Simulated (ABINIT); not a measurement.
# BaTiO3 (P4mm): a self-consistent loop beyond G0W0, cycle by cycle, part 2 of 5

How far does self-consistency move the gap of BaTiO3 (P4mm)?

ABINIT 10.8.3; PBE and many-body steps on it, plane waves. Known limits of the many-body steps: not at the basis limit; no spin-orbit coupling; coarse k mesh.

So far. Step 4 (G0W0): The gap on the mesh goes from 1.85 eV to 3.43 eV, a correction of +1.58 eV. Step 5 (QSGW, cycle 1): Against G0W0 in ABINIT (4×4×4 mesh, 56 bands, screening to 87.1 eV, Godby-Needs plasmon pole), the gap moves by +0.439 eV.

## 6. Screening, 4×4×4 mesh, 56 bands, screening to 87.1 eV

This step: RPA screening on PBE, plane waves, norm-conserving pseudopotentials.

run.abi reads:

```
acell 3*1.0 Angstrom
rprim 
  3.990480000000 0.000000000000 0.000000000000
  0.000000000000 3.990480000000 0.000000000000
  0.000000000000 0.000000000000 4.023030000000
ntypat 3
znucl 56 22 8
natom 5
typat 1 2 3 3 3
xred 
  0.000000000000 0.000000000000 0.000000000000
  0.500000000000 0.500000000000 0.522000000000
  0.500000000000 0.500000000000 0.979000000000
  0.500000000000 0.000000000000 0.488000000000
  0.000000000000 0.500000000000 0.488000000000
pp_dirpath "pseudos"
pseudos "Ba.upf, Ti.upf, O.upf"
ecut 38
ngkpt 4 4 4
nshiftk 1
shiftk 0 0 0
kptopt 1
chksymbreak 0
istwfk *1
occopt 1
irdwfk 1
optdriver 3
nband 56
ecuteps 3.2
inclvkb 2
awtr 1
symchi 1
gwcalctyp 28
mbpt_sciss 2.379 eV
nqptdm 1
qptdm 
  0 0 0
indata_prefix "in"
outdata_prefix "out"
tmpdata_prefix "tmp"
```

Run with:

```
$ OMP_NUM_THREADS=1 mpirun -n 4 abinit run.abi > log
```

The program printed:

```text
.Version 10.8.3 of ABINIT. v10.8.2 released Aug 2026.

 Symmetries : space group P4 m m (# 99); Bravais tP (primitive tetrag.)
[... echo of the input left out ...]
== DATASET  1 ==================================================================
-   mpi_nproc: 4, omp_nthreads: 1 (-1 if OMP is not activated)

--- !DatasetInfo
iteration_state: {dtset: 1, }
dimensions: {natom: 5, nkpt: 18, mband: 56, nsppol: 1, nspinor: 1, nspden: 1, mpw: 4868, }
cutoff_energies: {ecut:  38.0, pawecutdg:  -1.0, }
electrons: {nelect:   4.00000000E+01, charge:   0.00000000E+00, occopt:   1.00000000E+00, tsmear:   1.00000000E-02, }

 SCREENING: Calculation of the susceptibility and dielectric matrices

 Based on a program developped by R.W. Godby, V. Olevano, G. Onida, and L. Reining.
 Incorporated in ABINIT by V. Olevano, G.-M. Rignanese, and M. Torrent.
.Using double precision arithmetic ; gwpc =  8

[... cell and pseudopotentials left out ...]
--------------------------------------------------------------------------------

 ==== K-mesh for the wavefunctions ====
 Number of points in the irreducible wedge :    18
[... list of points left out ...]
 Together with  8 symmetry operations and time-reversal symmetry
 yields    64 points in the full Brillouin Zone.

 ==== Q-mesh for the screening function ====
 Number of points in the irreducible wedge :    18
[... list of points left out ...]
 Together with  8 symmetry operations and time-reversal symmetry
 yields    64 points in the full Brillouin Zone.

 setmesh: FFT mesh size selected  =    27x   27x   27
          total number of points  =        19683

 vcoul_init : cutoff-mode = AUXILIARY_FUNCTION
 q-points for optical limit:   1
     1)      0.000010    0.000020    0.000030

 Dielectric matrix will be calculated only for some
 selected q points provided by the user through the input variables
 nqptdm and qptdm

- screening: taking advantage of time-reversal symmetry
- Maximum band index for partially occupied states nbvw = 20
- Remaining bands to be divided among processors   nbcw = 36
- Number of bands treated by each node ~9

 rdqps: reading QP wavefunctions of the previous step
        looking for file in_QPS
 file not found, 1st iteration initialized with KS eigenelements

 screening : performing a first self-consistency
 update of the energies in W by a scissor operator
 applying a scissor operator of [eV] :   2.379

 Number of electrons calculated from density =   40.0000; Expected =   40.0000
 average of density, n =  0.092525
 r_s =    1.3716
 omega_plasma =   29.3417 [eV]

 calculating chi0 at frequencies [eV] :
  1    0.000000E+00    0.000000E+00
  2    0.000000E+00    2.934172E+01

--------------------------------------------------------------------------------
  q-point number  1        q = ( 0.000000, 0.000000, 0.000000) [r.l.u.]
--------------------------------------------------------------------------------
[... chi0 elements left out ...]
 For q-point:  0.000010 0.000020 0.000030
  dielectric constant =   4.5709
  dielectric constant without local fields =   4.9081

  Average fulfillment of the sum rule on Im[epsilon] for q-point    1 :     42.24  [%]
[... wings left out ...]
== END DATASET(S) ==============================================================
================================================================================

 -outvars: echo values of variables after computation  --------
           etotal      0.0000000000E+00
            nband          56
             nkpt          18
          spgroup          99
 [... the other variables as echoed above ...]

 Calculation completed.
```

It took 15 s on 4 MPI ranks of Arm Neoverse V1, shared host; peak memory 1 GiB; 60 s of CPU time.

Numbers from this step:

| Item | Value |
| --- | --- |
| ε∞ with local fields, on this mesh, along the program's q direction | 4.571 |
| the same without local fields | 4.908 |
| plasma frequency | 29.34 eV |
| plane waves in the screening matrix | 123 |

This screening uses the functional's bands under a rigid shift, the mean opening of the cycle before.

## 7. Screening, 4×4×4 mesh, 56 bands, screening to 87.1 eV

This step: RPA screening on PBE from quasiparticle energies and orbitals, plane waves, norm-conserving pseudopotentials.

run.abi, as its differences from that of step 6:

```diff
@@ -32,7 +32,23 @@
 symchi 1
+irdqps 1
 gwcalctyp 28
-mbpt_sciss 2.379 eV
-nqptdm 1
+nqptdm 17
 qptdm 
-  0 0 0
+  0.2500000000 0.0000000000 0.0000000000
+  0.5000000000 0.0000000000 0.0000000000
+  0.2500000000 0.2500000000 0.0000000000
+  0.5000000000 0.2500000000 0.0000000000
+  0.5000000000 0.5000000000 0.0000000000
+  0.0000000000 0.0000000000 0.2500000000
+  0.2500000000 0.0000000000 0.2500000000
+  0.5000000000 0.0000000000 0.2500000000
+  0.2500000000 0.2500000000 0.2500000000
+  0.5000000000 0.2500000000 0.2500000000
+  0.5000000000 0.5000000000 0.2500000000
+  0.0000000000 0.0000000000 0.5000000000
+  0.2500000000 0.0000000000 0.5000000000
+  0.5000000000 0.0000000000 0.5000000000
+  0.2500000000 0.2500000000 0.5000000000
+  0.5000000000 0.2500000000 0.5000000000
+  0.5000000000 0.5000000000 0.5000000000
 indata_prefix "in"
```

mrgscr.stdin reads:

```
2
merged
q0_SCR
out_SCR
1
```

Run with:

```
$ OMP_NUM_THREADS=1 mpirun -n 4 abinit run.abi > log; mrgscr < mrgscr.stdin
```

The program printed:

```text
.Version 10.8.3 of ABINIT. v10.8.2 released Aug 2026.

 Symmetries : space group P4 m m (# 99); Bravais tP (primitive tetrag.)
[... echo of the input left out ...]
== DATASET  1 ==================================================================
-   mpi_nproc: 4, omp_nthreads: 1 (-1 if OMP is not activated)

--- !DatasetInfo
iteration_state: {dtset: 1, }
dimensions: {natom: 5, nkpt: 18, mband: 56, nsppol: 1, nspinor: 1, nspden: 1, mpw: 4868, }
cutoff_energies: {ecut:  38.0, pawecutdg:  -1.0, }
[...]
q-point number  1        q = ( 0.250000, 0.000000, 0.000000) [r.l.u.]
--------------------------------------------------------------------------------
[... chi0 elements left out ...]
  Average fulfillment of the sum rule on Im[epsilon] for q-point    2 :     61.53  [%]

--------------------------------------------------------------------------------
  q-point number  2        q = ( 0.500000, 0.000000, 0.000000) [r.l.u.]
--------------------------------------------------------------------------------
[... chi0 elements left out ...]
  Average fulfillment of the sum rule on Im[epsilon] for q-point    3 :     52.61  [%]

 [... 15 further q-points ...]
```

Elapsed: 40 s, on 4 MPI ranks; peak memory 1 GiB.

This step gave:

```
plasma frequency                    : 29.34 eV
plane waves in the screening matrix : 123
```

This screening reads the quasiparticle levels of the cycle before.

## 8. QSGW, cycle 2

The corrected levels of the last cycle go back in.

This step: QSGW on PBE, plane waves, norm-conserving pseudopotentials.

run.abi, as its differences from that of step 7:

```diff
@@ -26,12 +26,10 @@
 irdwfk 1
-optdriver 3
+optdriver 4
 nband 56
-ecuteps 3.2
-inclvkb 2
-awtr 1
-symchi 1
-irdqps 1
 gwcalctyp 28
-nqptdm 17
-qptdm 
+ecutsigx 38
+symsigma 0
+nkptgw 18
+kptgw 
+  0.0000000000 0.0000000000 0.0000000000
   0.2500000000 0.0000000000 0.0000000000
@@ -53,2 +51,26 @@
   0.5000000000 0.5000000000 0.5000000000
+bdgw 
+  12 26
+  12 26
+  12 26
+  12 26
+  12 26
+  12 26
+  12 26
+  12 26
+  12 26
+  12 26
+  12 26
+  12 26
+  12 26
+  12 26
+  12 26
+  12 26
+  12 26
+  12 26
+ecuteps 3.2
+irdscr 1
+ppmodel 1
+irdqps 1
+rhoqpmix 0.3
 indata_prefix "in"
```

Run with:

```
$ OMP_NUM_THREADS=1 mpirun -n 4 abinit run.abi > log
```

The program printed:

```text
.Version 10.8.3 of ABINIT. v10.8.2 released Aug 2026.

 Symmetries : space group P4 m m (# 99); Bravais tP (primitive tetrag.)
[... echo of the input left out ...]
== DATASET  1 ==================================================================
-   mpi_nproc: 4, omp_nthreads: 1 (-1 if OMP is not activated)

--- !DatasetInfo
iteration_state: {dtset: 1, }
dimensions: {natom: 5, nkpt: 18, mband: 56, nsppol: 1, nspinor: 1, nspden: 1, mpw: 4868, }
cutoff_energies: {ecut:  38.0, pawecutdg:  -1.0, }
[...]
.  kptgw no:  3; Maximum DeltaE = (  -0.306   0.001) for band index:  1
[...]
.  kptgw no: 17; Maximum DeltaE = (  -0.303   0.000) for band index:  2
.  kptgw no: 18; Maximum DeltaE = (  -0.285   0.002) for band index:  2

== END DATASET(S) ==============================================================
================================================================================

 -outvars: echo values of variables after computation  --------
           etotal      0.0000000000E+00
            nband          56
             nkpt          18
          spgroup          99
 [... the other variables as echoed above ...]

 Calculation completed.
```

Wall time 3.9 min (4 MPI ranks); peak memory 2.4 GiB; 16 min of CPU time.

This step gave:

```yaml
quasiparticle_gap_on_the_mesh: 4.279 eV
gap_of_the_density_functional_on_the_mesh: 1.851 eV
k_of_the_valence_top: 0.5, 0.5, 0.5
k_of_the_conduction_bottom: 0, 0, 0
least_direct_quasiparticle_gap_on_the_computed_points: 4.637 eV
```

Against the cycle before, the gap moves by +0.407 eV.

## 9. Screening, 4×4×4 mesh, 56 bands, screening to 87.1 eV

This step: RPA screening on PBE, plane waves, norm-conserving pseudopotentials.

run.abi reads:

```
acell 3*1.0 Angstrom
rprim 
  3.990480000000 0.000000000000 0.000000000000
  0.000000000000 3.990480000000 0.000000000000
  0.000000000000 0.000000000000 4.023030000000
ntypat 3
znucl 56 22 8
natom 5
typat 1 2 3 3 3
xred 
  0.000000000000 0.000000000000 0.000000000000
  0.500000000000 0.500000000000 0.522000000000
  0.500000000000 0.500000000000 0.979000000000
  0.500000000000 0.000000000000 0.488000000000
  0.000000000000 0.500000000000 0.488000000000
pp_dirpath "pseudos"
pseudos "Ba.upf, Ti.upf, O.upf"
ecut 38
ngkpt 4 4 4
nshiftk 1
shiftk 0 0 0
kptopt 1
chksymbreak 0
istwfk *1
occopt 1
irdwfk 1
optdriver 3
nband 56
ecuteps 3.2
inclvkb 2
awtr 1
symchi 1
gwcalctyp 28
mbpt_sciss 2.735 eV
nqptdm 1
qptdm 
  0 0 0
indata_prefix "in"
outdata_prefix "out"
tmpdata_prefix "tmp"
```

The program printed:

```text
.Version 10.8.3 of ABINIT. v10.8.2 released Aug 2026.

 Symmetries : space group P4 m m (# 99); Bravais tP (primitive tetrag.)
[... echo of the input left out ...]
== DATASET  1 ==================================================================
-   mpi_nproc: 4, omp_nthreads: 1 (-1 if OMP is not activated)

--- !DatasetInfo
iteration_state: {dtset: 1, }
dimensions: {natom: 5, nkpt: 18, mband: 56, nsppol: 1, nspinor: 1, nspden: 1, mpw: 4868, }
cutoff_energies: {ecut:  38.0, pawecutdg:  -1.0, }
[...]
[... chi0 elements left out ...]
 For q-point:  0.000010 0.000020 0.000030
  dielectric constant =   4.4437
  dielectric constant without local fields =   4.7640

  Average fulfillment of the sum rule on Im[epsilon] for q-point    1 :     42.83  [%]
[... wings left out ...]
== END DATASET(S) ==============================================================
================================================================================

 -outvars: echo values of variables after computation  --------
           etotal      0.0000000000E+00
            nband          56
             nkpt          18
          spgroup          99
 [... the other variables as echoed above ...]

 Calculation completed.
```

Elapsed: 15 s, on 4 MPI ranks; peak memory 1 GiB; 60 s of CPU time.

Numbers from this step:

* ε∞ with local fields, on this mesh, along the program's q direction: 4.444
* the same without local fields: 4.764
* plasma frequency: 29.34 eV
* plane waves in the screening matrix: 123

This screening uses the functional's bands under a rigid shift, the mean opening of the cycle before.

## 10. Screening, 4×4×4 mesh, 56 bands, screening to 87.1 eV

This step: RPA screening on PBE from quasiparticle energies and orbitals, plane waves, norm-conserving pseudopotentials.

run.abi, as its differences from that of step 9:

```diff
@@ -32,7 +32,23 @@
 symchi 1
+irdqps 1
 gwcalctyp 28
-mbpt_sciss 2.735 eV
-nqptdm 1
+nqptdm 17
 qptdm 
-  0 0 0
+  0.2500000000 0.0000000000 0.0000000000
+  0.5000000000 0.0000000000 0.0000000000
+  0.2500000000 0.2500000000 0.0000000000
+  0.5000000000 0.2500000000 0.0000000000
+  0.5000000000 0.5000000000 0.0000000000
+  0.0000000000 0.0000000000 0.2500000000
+  0.2500000000 0.0000000000 0.2500000000
+  0.5000000000 0.0000000000 0.2500000000
+  0.2500000000 0.2500000000 0.2500000000
+  0.5000000000 0.2500000000 0.2500000000
+  0.5000000000 0.5000000000 0.2500000000
+  0.0000000000 0.0000000000 0.5000000000
+  0.2500000000 0.0000000000 0.5000000000
+  0.5000000000 0.0000000000 0.5000000000
+  0.2500000000 0.2500000000 0.5000000000
+  0.5000000000 0.2500000000 0.5000000000
+  0.5000000000 0.5000000000 0.5000000000
 indata_prefix "in"
```

mrgscr.stdin is that of step 7.

Run with:

```
$ OMP_NUM_THREADS=1 mpirun -n 4 abinit run.abi > log; mrgscr < mrgscr.stdin
```

The program printed:

```text
.Version 10.8.3 of ABINIT. v10.8.2 released Aug 2026.

 Symmetries : space group P4 m m (# 99); Bravais tP (primitive tetrag.)
[... echo of the input left out ...]
== DATASET  1 ==================================================================
-   mpi_nproc: 4, omp_nthreads: 1 (-1 if OMP is not activated)

--- !DatasetInfo
iteration_state: {dtset: 1, }
dimensions: {natom: 5, nkpt: 18, mband: 56, nsppol: 1, nspinor: 1, nspden: 1, mpw: 4868, }
cutoff_energies: {ecut:  38.0, pawecutdg:  -1.0, }
[...]
q-point number  1        q = ( 0.250000, 0.000000, 0.000000) [r.l.u.]
--------------------------------------------------------------------------------
[... chi0 elements left out ...]
  Average fulfillment of the sum rule on Im[epsilon] for q-point    2 :     62.08  [%]

--------------------------------------------------------------------------------
  q-point number  2        q = ( 0.500000, 0.000000, 0.000000) [r.l.u.]
--------------------------------------------------------------------------------
[... chi0 elements left out ...]
  Average fulfillment of the sum rule on Im[epsilon] for q-point    3 :     53.01  [%]

 [... 15 further q-points ...]
```

The job ended after 40 s (4 MPI ranks; peak memory 1 GiB; 2.7 min of CPU time).

This step gave:

```
plasma frequency                    : 29.34 eV
plane waves in the screening matrix : 123
```

This screening reads the quasiparticle levels of the cycle before.

## 11. QSGW, cycle 3

This step: QSGW on PBE, plane waves, norm-conserving pseudopotentials.

run.abi, as its differences from that of step 10:

```diff
@@ -26,12 +26,10 @@
 irdwfk 1
-optdriver 3
+optdriver 4
 nband 56
-ecuteps 3.2
-inclvkb 2
-awtr 1
-symchi 1
-irdqps 1
 gwcalctyp 28
-nqptdm 17
-qptdm 
+ecutsigx 38
+symsigma 0
+nkptgw 18
+kptgw 
+  0.0000000000 0.0000000000 0.0000000000
   0.2500000000 0.0000000000 0.0000000000
@@ -53,2 +51,26 @@
   0.5000000000 0.5000000000 0.5000000000
+bdgw 
+  12 26
+  12 26
+  12 26
+  12 26
+  12 26
+  12 26
+  12 26
+  12 26
+  12 26
+  12 26
+  12 26
+  12 26
+  12 26
+  12 26
+  12 26
+  12 26
+  12 26
+  12 26
+ecuteps 3.2
+irdscr 1
+ppmodel 1
+irdqps 1
+rhoqpmix 0.3
 indata_prefix "in"
```

Run with:

```
$ OMP_NUM_THREADS=1 mpirun -n 4 abinit run.abi > log
```

The program printed:

```text
.Version 10.8.3 of ABINIT. v10.8.2 released Aug 2026.

 Symmetries : space group P4 m m (# 99); Bravais tP (primitive tetrag.)
[... echo of the input left out ...]
== DATASET  1 ==================================================================
-   mpi_nproc: 4, omp_nthreads: 1 (-1 if OMP is not activated)

--- !DatasetInfo
iteration_state: {dtset: 1, }
dimensions: {natom: 5, nkpt: 18, mband: 56, nsppol: 1, nspinor: 1, nspden: 1, mpw: 4868, }
cutoff_energies: {ecut:  38.0, pawecutdg:  -1.0, }
[...]
.  kptgw no:  3; Maximum DeltaE = (  -0.010   0.002) for band index: 13
[...]
.  kptgw no: 17; Maximum DeltaE = (  -0.073   0.005) for band index: 12
.  kptgw no: 18; Maximum DeltaE = (  -0.219  -0.006) for band index: 10

== END DATASET(S) ==============================================================
================================================================================

 -outvars: echo values of variables after computation  --------
           etotal      0.0000000000E+00
            nband          56
             nkpt          18
          spgroup          99
 [... the other variables as echoed above ...]

 Calculation completed.
```

It took 3.9 min on 4 MPI ranks; peak memory 2.4 GiB.

This step gave:

| Item | Value |
| --- | --- |
| quasiparticle gap on the mesh | 3.890 eV |
| gap of the density functional on the mesh | 1.851 eV |
| k of the valence top | 0.5, 0.5, 0.5 |
| k of the conduction bottom | 0, 0, 0 |
| least direct quasiparticle gap on the computed points | 4.289 eV |

Against the cycle before, the gap moves by −0.389 eV.

## 12. Screening, 4×4×4 mesh, 56 bands, screening to 87.1 eV

This step: RPA screening on PBE, plane waves, norm-conserving pseudopotentials.

run.abi reads:

```
acell 3*1.0 Angstrom
rprim 
  3.990480000000 0.000000000000 0.000000000000
  0.000000000000 3.990480000000 0.000000000000
  0.000000000000 0.000000000000 4.023030000000
ntypat 3
znucl 56 22 8
natom 5
typat 1 2 3 3 3
xred 
  0.000000000000 0.000000000000 0.000000000000
  0.500000000000 0.500000000000 0.522000000000
  0.500000000000 0.500000000000 0.979000000000
  0.500000000000 0.000000000000 0.488000000000
  0.000000000000 0.500000000000 0.488000000000
pp_dirpath "pseudos"
pseudos "Ba.upf, Ti.upf, O.upf"
ecut 38
ngkpt 4 4 4
nshiftk 1
shiftk 0 0 0
kptopt 1
chksymbreak 0
istwfk *1
occopt 1
irdwfk 1
optdriver 3
nband 56
ecuteps 3.2
inclvkb 2
awtr 1
symchi 1
gwcalctyp 28
mbpt_sciss 2.384 eV
nqptdm 1
qptdm 
  0 0 0
indata_prefix "in"
outdata_prefix "out"
tmpdata_prefix "tmp"
```

The program printed:

```text
.Version 10.8.3 of ABINIT. v10.8.2 released Aug 2026.

 Symmetries : space group P4 m m (# 99); Bravais tP (primitive tetrag.)
[... echo of the input left out ...]
== DATASET  1 ==================================================================
-   mpi_nproc: 4, omp_nthreads: 1 (-1 if OMP is not activated)

--- !DatasetInfo
iteration_state: {dtset: 1, }
dimensions: {natom: 5, nkpt: 18, mband: 56, nsppol: 1, nspinor: 1, nspden: 1, mpw: 4868, }
cutoff_energies: {ecut:  38.0, pawecutdg:  -1.0, }
[...]
[... chi0 elements left out ...]
 For q-point:  0.000010 0.000020 0.000030
  dielectric constant =   4.5690
  dielectric constant without local fields =   4.9060

  Average fulfillment of the sum rule on Im[epsilon] for q-point    1 :     42.25  [%]
[... wings left out ...]
== END DATASET(S) ==============================================================
================================================================================

 -outvars: echo values of variables after computation  --------
           etotal      0.0000000000E+00
            nband          56
             nkpt          18
          spgroup          99
 [... the other variables as echoed above ...]

 Calculation completed.
```

Wall time 15 s (4 MPI ranks); peak memory 1 GiB.

This step gave:

```
ε∞ with local fields, on this mesh, along the program's q direction : 4.569
the same without local fields                                       : 4.906
plasma frequency                                                    : 29.34 eV
plane waves in the screening matrix                                 : 123
```

This screening uses the functional's bands under a rigid shift, the mean opening of the cycle before.

[end of part 2 of 5]

[Paths, hosts, dates, memory and timing lines, banners, echoed tables and standing remarks are left out of the program output.]

[Logs are printed without paths, hosts, clocks, repeated set-up lines and the standing remarks that a program may print on its own settings, such as how far it seeks lower states.]

[Runs of the session that timed out or met a known fault of the program may be left out.]

[Hosts, paths, dates, database ids (printed as entryN), source tags and the programs' standing remarks are cut or masked in the printed files.]

[G0W0 gaps are taken among the corrected bands and points alone; a level outside them can change the order at an edge.]

[Where the unnamed code stands beside ABINIT at settings called matched, ABINIT's density can come from a denser mesh and the files from another edition; pairs whose starting gaps differed by over 0.03 eV were left out, so agreement reads better than it is.]
